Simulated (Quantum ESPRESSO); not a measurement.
# Ni3Pt: magnetism against biaxial strain

Wanted: the trend of the moments of Ni3Pt with biaxial strain.

Main program and level: Quantum ESPRESSO 7.5; PBE; plane waves with GBRV 1.5 PBE potentials, no spin-orbit coupling.

**1. Starting point**

The structure is cubic, space group Pm-3m (No. 221). The conventional cell has a = 3.625 Å, b = 3.625 Å, c = 3.625 Å, α = 90.00°, β = 90.00°, γ = 90.00°. Nearest to Ni lie 8 Ni at 2.56 Å and 4 Pt at 2.56 Å. Pt has 12 Ni at 2.56 Å nearest. Farther neighbours are not listed.

The cell comes from Materials Project 2023-11-01, a database of computed structures, and need not be the stable phase.

**2. Biaxial 0.96, ferro +++**

Lengths in the Cartesian xy plane scale by the factor; z is kept. Atoms keep their fractional places. Seeded atoms are those given a starting moment.

Input file pw.in:

```
&CONTROL
  calculation = 'scf'
  prefix = 'pwscf'
  outdir = './tmp'
  pseudo_dir = './pseudo'
  disk_io = 'nowf'
  tprnfor = .true.
  tstress = .true.
/
&SYSTEM
  ibrav = 0
  celldm(1) = 8
  nat = 4
  ntyp = 2
  ecutwfc = 40
  ecutrho = 280
  nbnd = 46
  occupations = 'smearing'
  smearing = 'fd'
  degauss = 0.00367493
  nspin = 2
  starting_magnetization(1) = 0.0556
  starting_magnetization(2) = 0
/
&ELECTRONS
  conv_thr = 8d-09
  electron_maxstep = 150
  mixing_beta = 0.3
/
ATOMIC_SPECIES
Ni     58.6934 ni_pbe_v1.4.uspp.F.UPF
Pt    195.0840 pt_pbe_v1.4.uspp.F.UPF
CELL_PARAMETERS alat
   0.8219326264217    0.0000000000000    0.0000000000000
   0.0000000000000    0.8219326264217    0.0000000000000
   0.0000000000000    0.0000000000000    0.8561798191892
ATOMIC_POSITIONS crystal
Ni      0.5000000000    0.0000000000    0.5000000000
Ni      0.0000000000    0.5000000000    0.5000000000
Ni      0.5000000000    0.5000000000    0.0000000000
Pt      0.0000000000    0.0000000000    0.0000000000
K_POINTS automatic
8 8 8 0 0 0
```

Launch:

```
$ OMP_NUM_THREADS=1 mpirun -n 2 pw.x -nk 2 -in pw.in > pw.out
```

The log of the run:

```text
Program PWSCF v.7.5 starts

     Message from routine setup:
     using ibrav=0 with symmetry is DISCOURAGED, use correct ibrav instead

     K-points division:     npool     =       2
     Subspace diagonalization in iterative solution of the eigenvalue problem:

     bravais-lattice index     =            0
     lattice parameter (alat)  =       8.0000  a.u.
     unit-cell volume          =     296.1470 (a.u.)^3
     number of atoms/cell      =            4
     number of atomic types    =            2
     number of electrons       =        70.00
     number of Kohn-Sham states=           46
     kinetic-energy cutoff     =      40.0000  Ry
     charge density cutoff     =     280.0000  Ry
     scf convergence threshold =      8.0E-09
     mixing beta               =       0.3000
     number of iterations used =            8  plain     mixing
     Exchange-correlation=  SLA  PW   PBX  PBC
                           (   1   4   3   4   0   0   0)

     celldm(1)=   8.000000  celldm(2)=   0.000000  celldm(3)=   0.000000
     celldm(4)=   0.000000  celldm(5)=   0.000000  celldm(6)=   0.000000

     crystal axes: (cart. coord. in units of alat)
               a(1) = (   0.821933   0.000000   0.000000 )
               a(2) = (   0.000000   0.821933   0.000000 )
               a(3) = (   0.000000   0.000000   0.856180 )

     reciprocal axes: (cart. coord. in units 2 pi/alat)
               b(1) = (  1.216645  0.000000  0.000000 )
               b(2) = (  0.000000  1.216645  0.000000 )
               b(3) = (  0.000000  0.000000  1.167979 )

     PseudoPot. # 1 for Ni read from file:
     ni_pbe_v1.4.uspp.F.UPF
     Pseudo is Ultrasoft + core correction, Zval = 18.0

     PseudoPot. # 2 for Pt read from file:
     pt_pbe_v1.4.uspp.F.UPF
     Pseudo is Ultrasoft + core correction, Zval = 16.0

     atomic species   valence    mass     pseudopotential
     Ni               18.00    58.69340     Ni( 1.00)
     Pt               16.00   195.08400     Pt( 1.00)

     Starting magnetic structure
     atomic species   magnetization
     Ni              0.056
     Pt              0.000

     16 Sym. Ops., with inversion, found

   Cartesian axes

     site n.     atom                  positions (alat units)
         1        Ni     tau(   1) = (   0.4109663   0.0000000   0.4280899  )
         2        Ni     tau(   2) = (   0.0000000   0.4109663   0.4280899  )
         3        Ni     tau(   3) = (   0.4109663   0.4109663   0.0000000  )
         4        Pt     tau(   4) = (   0.0000000   0.0000000   0.0000000  )

     number of k points=    75  Fermi-Dirac smearing, width (Ry)=  0.0037
                       cart. coord. in units 2pi/alat
        k(    1) = (   0.0000000   0.0000000   0.0000000), wk =   0.0019531
        k(    2) = (   0.0000000   0.0000000   0.1459974), wk =   0.0039062
        k(    3) = (   0.0000000   0.0000000   0.2919947), wk =   0.0039062
        k(    4) = (   0.0000000   0.0000000   0.4379921), wk =   0.0039062
        k(    5) = (   0.0000000   0.0000000  -0.5839895), wk =   0.0019531
        [... 70 further k-points ...]

     Dense  grid:    23497 G-vectors     FFT dimensions: (  36,  36,  40)

     Smooth grid:    10139 G-vectors     FFT dimensions: (  27,  27,  27)

     Check: negative core charge=   -0.000014
     Generating pointlists ...
     new r_m :   0.2397 (alat units)  1.9179 (a.u.) for type    1
     new r_m :   0.2397 (alat units)  1.9179 (a.u.) for type    2

     Initial potential from superposition of free atoms

     starting charge      63.5000, renormalised to      70.0000

     negative rho (up, down):  9.911E-02 9.911E-02
     Starting wfcs are   51 randomized atomic wfcs

     Self-consistent Calculation

     iteration #  1     ecut=    40.00 Ry     beta= 0.30
     Davidson diagonalization with overlap
     ethr =  1.00E-02,  avg # of iterations =  4.0

     negative rho (up, down):  9.388E-02 9.366E-02

     total energy              =   -1222.37415568 Ry
     estimated scf accuracy    <      77.50078822 Ry

     total magnetization       =     1.09 Bohr mag/cell
     absolute magnetization    =     1.15 Bohr mag/cell

     iteration #  2     ecut=    40.00 Ry     beta= 0.30
     Davidson diagonalization with overlap
     ethr =  1.00E-02,  avg # of iterations =  3.0

     negative rho (up, down):  8.840E-02 8.821E-02

     total energy              =   -1235.82099753 Ry
     estimated scf accuracy    <      35.48529556 Ry

     total magnetization       =     0.13 Bohr mag/cell
     absolute magnetization    =     0.19 Bohr mag/cell

     [... further iterations left out ...]

     iteration # 15     ecut=    40.00 Ry     beta= 0.30
     Davidson diagonalization with overlap
     ethr =  1.91E-10,  avg # of iterations =  1.5

     negative rho (up, down):  8.556E-02 8.266E-02

     total energy              =   -1240.51926117 Ry
     estimated scf accuracy    <       0.00000002 Ry

     total magnetization       =     2.16 Bohr mag/cell
     absolute magnetization    =     2.40 Bohr mag/cell

     iteration # 16     ecut=    40.00 Ry     beta= 0.30
     Davidson diagonalization with overlap
     ethr =  3.35E-11,  avg # of iterations =  1.5

     negative rho (up, down):  8.556E-02 8.266E-02

     Magnetic moment per site  (integrated on atomic sphere of radius R)
     atom   1 (R=0.240)  charge= 16.7213  magn=  0.6639
     atom   2 (R=0.240)  charge= 16.7213  magn=  0.6639
     atom   3 (R=0.240)  charge= 16.7430  magn=  0.6102
     atom   4 (R=0.240)  charge= 13.0921  magn=  0.3177

     End of self-consistent calculation

     Number of k-points >= 100: set verbosity='high' to print the bands.

     the Fermi energy is    21.5424 ev

!    total energy              =   -1240.51926123 Ry
     estimated scf accuracy    <          5.9E-09 Ry
     smearing contrib. (-TS)   =      -0.00362462 Ry
     internal energy E=F+TS    =   -1240.51563661 Ry

     The total energy is F=E-TS. E is the sum of the following terms:
     one-electron contribution =    -577.37800188 Ry
     hartree contribution      =     344.41521400 Ry
     xc contribution           =    -163.95629384 Ry
     ewald contribution        =    -843.59655489 Ry

     total magnetization       =     2.16 Bohr mag/cell
     absolute magnetization    =     2.40 Bohr mag/cell

     convergence has been achieved in  16 iterations

     negative rho (up, down):  8.556E-02 8.266E-02

     Forces acting on atoms (cartesian axes, Ry/au):

     atom    1 type  1   force =     0.00000000    0.00000000    0.00000000
     atom    2 type  1   force =     0.00000000    0.00000000    0.00000000
     atom    3 type  1   force =     0.00000000    0.00000000    0.00000000
     atom    4 type  2   force =     0.00000000    0.00000000    0.00000000

     Total force =     0.000000     Total SCF correction =     0.000000

     Computing stress (Cartesian axis) and pressure

     negative rho (up, down):  8.556E-02 8.266E-02
          total   stress  (Ry/bohr**3)                   (kbar)     P=      232.08
   0.00174528   0.00000000   0.00000000          256.74        0.00        0.00
   0.00000000   0.00174528   0.00000000            0.00      256.74        0.00
   0.00000000   0.00000000   0.00124237            0.00        0.00      182.76

=------------------------------------------------------------------------------=
   JOB DONE.
=------------------------------------------------------------------------------=
```

The job ended after 1.9 min (2 MPI ranks of Intel Xeon Platinum 8259CL at 2.50GHz (Skylake/Cascade Lake), shared host; peak memory 0.34 GiB).

Spin moment in the atom's sphere by atom:

```
atom  spin moment in the atom's sphere (μB)
 Ni1                                  0.664
 Ni2                                  0.664
 Ni3                                  0.610
 Pt4                                  0.318
```

Numbers from this step:

```yaml
smearing_term_ts: 0.04932 eV
pressure: 23.21 GPa
magnetization: 2.16 μB
absolute_magnetization: 2.396 μB
final_state: ferromagnetic
```

**3. Biaxial 0.96, ferri ++-**

Input file pw.in:

```
&CONTROL
  calculation = 'scf'
  prefix = 'pwscf'
  outdir = './tmp'
  pseudo_dir = './pseudo'
  disk_io = 'nowf'
  tprnfor = .true.
  tstress = .true.
/
&SYSTEM
  ibrav = 0
  celldm(1) = 8
  nat = 4
  ntyp = 3
  ecutwfc = 40
  ecutrho = 280
  nbnd = 45
  occupations = 'smearing'
  smearing = 'fd'
  degauss = 0.00367493
  nspin = 2
  starting_magnetization(1) = 0.0556
  starting_magnetization(2) = -0.0556
  starting_magnetization(3) = 0
/
&ELECTRONS
  conv_thr = 8d-09
  electron_maxstep = 150
  mixing_beta = 0.3
/
ATOMIC_SPECIES
Ni1    58.6934 ni_pbe_v1.4.uspp.F.UPF
Ni2    58.6934 ni_pbe_v1.4.uspp.F.UPF
Pt    195.0840 pt_pbe_v1.4.uspp.F.UPF
CELL_PARAMETERS alat
   0.8219326264217    0.0000000000000    0.0000000000000
   0.0000000000000    0.8219326264217    0.0000000000000
   0.0000000000000    0.0000000000000    0.8561798191892
ATOMIC_POSITIONS crystal
Ni1     0.5000000000    0.0000000000    0.5000000000
Ni1     0.0000000000    0.5000000000    0.5000000000
Ni2     0.5000000000    0.5000000000    0.0000000000
Pt      0.0000000000    0.0000000000    0.0000000000
K_POINTS automatic
8 8 8 0 0 0
```

The log of the run:

```text
     [... lines left out ...]
Program PWSCF v.7.5 starts
     [... lines left out ...]
     number of atoms/cell      =            4
     [... lines left out ...]
     number of electrons       =        70.00
     number of Kohn-Sham states=           45
     kinetic-energy cutoff     =      40.0000  Ry
     charge density cutoff     =     280.0000  Ry
     scf convergence threshold =      8.0E-09
     [... lines left out ...]
     16 Sym. Ops., with inversion, found
     [... lines left out ...]
     number of k points=    75  Fermi-Dirac smearing, width (Ry)=  0.0037
     [... lines left out ...]
     iteration # 21     ecut=    40.00 Ry     beta= 0.30
     [... lines left out ...]
     Magnetic moment per site  (integrated on atomic sphere of radius R)
     atom   1 (R=0.240)  charge= 16.7213  magn=  0.6639
     atom   2 (R=0.240)  charge= 16.7213  magn=  0.6639
     atom   3 (R=0.240)  charge= 16.7430  magn=  0.6103
     atom   4 (R=0.240)  charge= 13.0921  magn=  0.3177
     [... lines left out ...]
     the Fermi energy is    21.5424 ev
!    total energy              =   -1240.51926123 Ry
     estimated scf accuracy    <          2.2E-09 Ry
     smearing contrib. (-TS)   =      -0.00362471 Ry
     [... lines left out ...]
     total magnetization       =     2.16 Bohr mag/cell
     absolute magnetization    =     2.40 Bohr mag/cell
     convergence has been achieved in  21 iterations
     [... lines left out ...]
     Total force =     0.000000     Total SCF correction =     0.000000
     [... lines left out ...]
          total   stress  (Ry/bohr**3)                   (kbar)     P=      231.96
     [... lines left out ...]
```

The job ended after 2.5 min (2 MPI ranks; peak memory 0.34 GiB).

Spin moment in the atom's sphere by atom:

```
atom  spin moment in the atom's sphere (μB)
 Ni1                                  0.664
 Ni2                                  0.664
 Ni3                                  0.610
 Pt4                                  0.318
```

Read from the output:

- smearing term TS: 0.04932 eV
- pressure: 23.20 GPa
- magnetization: 2.16 μB
- absolute magnetization: 2.396 μB
- final state: ferromagnetic

The typed signs were not kept.

**4. Biaxial 0.96, no spin polarisation**

Input file pw.in:

```
&CONTROL
  calculation = 'scf'
  prefix = 'pwscf'
  outdir = './tmp'
  pseudo_dir = './pseudo'
  disk_io = 'nowf'
  tprnfor = .true.
  tstress = .true.
/
&SYSTEM
  ibrav = 0
  celldm(1) = 8
  nat = 4
  ntyp = 2
  ecutwfc = 40
  ecutrho = 280
  nbnd = 45
  occupations = 'smearing'
  smearing = 'fd'
  degauss = 0.00367493
/
&ELECTRONS
  conv_thr = 8d-09
  electron_maxstep = 150
  mixing_beta = 0.3
/
ATOMIC_SPECIES
Ni     58.6934 ni_pbe_v1.4.uspp.F.UPF
Pt    195.0840 pt_pbe_v1.4.uspp.F.UPF
CELL_PARAMETERS alat
   0.8219326264217    0.0000000000000    0.0000000000000
   0.0000000000000    0.8219326264217    0.0000000000000
   0.0000000000000    0.0000000000000    0.8561798191892
ATOMIC_POSITIONS crystal
Ni      0.5000000000    0.0000000000    0.5000000000
Ni      0.0000000000    0.5000000000    0.5000000000
Ni      0.5000000000    0.5000000000    0.0000000000
Pt      0.0000000000    0.0000000000    0.0000000000
K_POINTS automatic
8 8 8 0 0 0
```

The log of the run:

```text
     [... lines left out ...]
Program PWSCF v.7.5 starts
     [... lines left out ...]
     number of atoms/cell      =            4
     [... lines left out ...]
     number of electrons       =        70.00
     number of Kohn-Sham states=           45
     kinetic-energy cutoff     =      40.0000  Ry
     charge density cutoff     =     280.0000  Ry
     scf convergence threshold =      8.0E-09
     [... lines left out ...]
     16 Sym. Ops., with inversion, found
     [... lines left out ...]
     number of k points=    75  Fermi-Dirac smearing, width (Ry)=  0.0037
     [... lines left out ...]
     iteration # 13     ecut=    40.00 Ry     beta= 0.30
     [... lines left out ...]
     the Fermi energy is    21.4433 ev
!    total energy              =   -1240.51272409 Ry
     estimated scf accuracy    <          6.1E-09 Ry
     smearing contrib. (-TS)   =      -0.00596807 Ry
     [... lines left out ...]
     convergence has been achieved in  13 iterations
     [... lines left out ...]
     Total force =     0.000000     Total SCF correction =     0.000000
     [... lines left out ...]
          total   stress  (Ry/bohr**3)                   (kbar)     P=      213.96
     [... lines left out ...]
```

Wall time 53 s (2 MPI ranks); peak memory 0.26 GiB; 1.8 min of CPU time.

Numbers from this step:

```
smearing term TS : 0.08120 eV
pressure         : 21.40 GPa
final state      : non-magnetic (no spin polarisation)
```

**5. Biaxial 1.04, ferro +++**

Changes to pw.in since step 4:

```diff
@@ -16,3 +16,3 @@
   ecutrho = 280
-  nbnd = 45
+  nbnd = 46
   occupations = 'smearing'
@@ -20,2 +20,5 @@
   degauss = 0.00367493
+  nspin = 2
+  starting_magnetization(1) = 0.0556
+  starting_magnetization(2) = 0
 /
@@ -30,4 +33,4 @@
 CELL_PARAMETERS alat
-   0.8219326264217    0.0000000000000    0.0000000000000
-   0.0000000000000    0.8219326264217    0.0000000000000
+   0.8904270119568    0.0000000000000    0.0000000000000
+   0.0000000000000    0.8904270119568    0.0000000000000
    0.0000000000000    0.0000000000000    0.8561798191892
```

The log of the run:

```text
     [... lines left out ...]
Program PWSCF v.7.5 starts
     [... lines left out ...]
     number of atoms/cell      =            4
     [... lines left out ...]
     number of electrons       =        70.00
     number of Kohn-Sham states=           46
     kinetic-energy cutoff     =      40.0000  Ry
     charge density cutoff     =     280.0000  Ry
     scf convergence threshold =      8.0E-09
     [... lines left out ...]
     16 Sym. Ops., with inversion, found
     [... lines left out ...]
     number of k points=    75  Fermi-Dirac smearing, width (Ry)=  0.0037
     [... lines left out ...]
     iteration # 17     ecut=    40.00 Ry     beta= 0.30
     [... lines left out ...]
     Magnetic moment per site  (integrated on atomic sphere of radius R)
     atom   1 (R=0.255)  charge= 16.8659  magn=  0.7982
     atom   2 (R=0.255)  charge= 16.8659  magn=  0.7982
     atom   3 (R=0.255)  charge= 16.8498  magn=  0.8005
     atom   4 (R=0.255)  charge= 13.5351  magn=  0.3555
     [... lines left out ...]
     the Fermi energy is    17.5942 ev
!    total energy              =   -1240.54307158 Ry
     estimated scf accuracy    <          2.9E-09 Ry
     smearing contrib. (-TS)   =      -0.00425445 Ry
     [... lines left out ...]
     total magnetization       =     2.61 Bohr mag/cell
     absolute magnetization    =     2.95 Bohr mag/cell
     convergence has been achieved in  17 iterations
     [... lines left out ...]
     Total force =     0.000000     Total SCF correction =     0.000000
     [... lines left out ...]
          total   stress  (Ry/bohr**3)                   (kbar)     P=     -143.64
     [... lines left out ...]
```

It took 2.1 min on 2 MPI ranks; peak memory 0.37 GiB; 4.3 min of CPU time.

Numbers from this step:

- smearing term TS: 0.05788 eV
- pressure: -14.36 GPa
- magnetization: 2.614 μB
- absolute magnetization: 2.951 μB
- final state: ferromagnetic
- largest moment: 0.8005 μB

(Continued in part 2 of 2.)

[Logs and program files are shortened in this print: banners, set-up blocks, solver, clock and traceback lines can be left out without a mark of their own.]

[Logs are printed without paths, hosts, clocks, repeated set-up lines and the standing remarks that a program may print on its own settings, such as how far it seeks lower states.]

[Hosts, paths, dates, database ids (printed as entryN), source tags and the programs' standing remarks are cut or masked in the printed files.]

[Where a cell is said to come from a database of computed structures, the database is the Materials Project.]
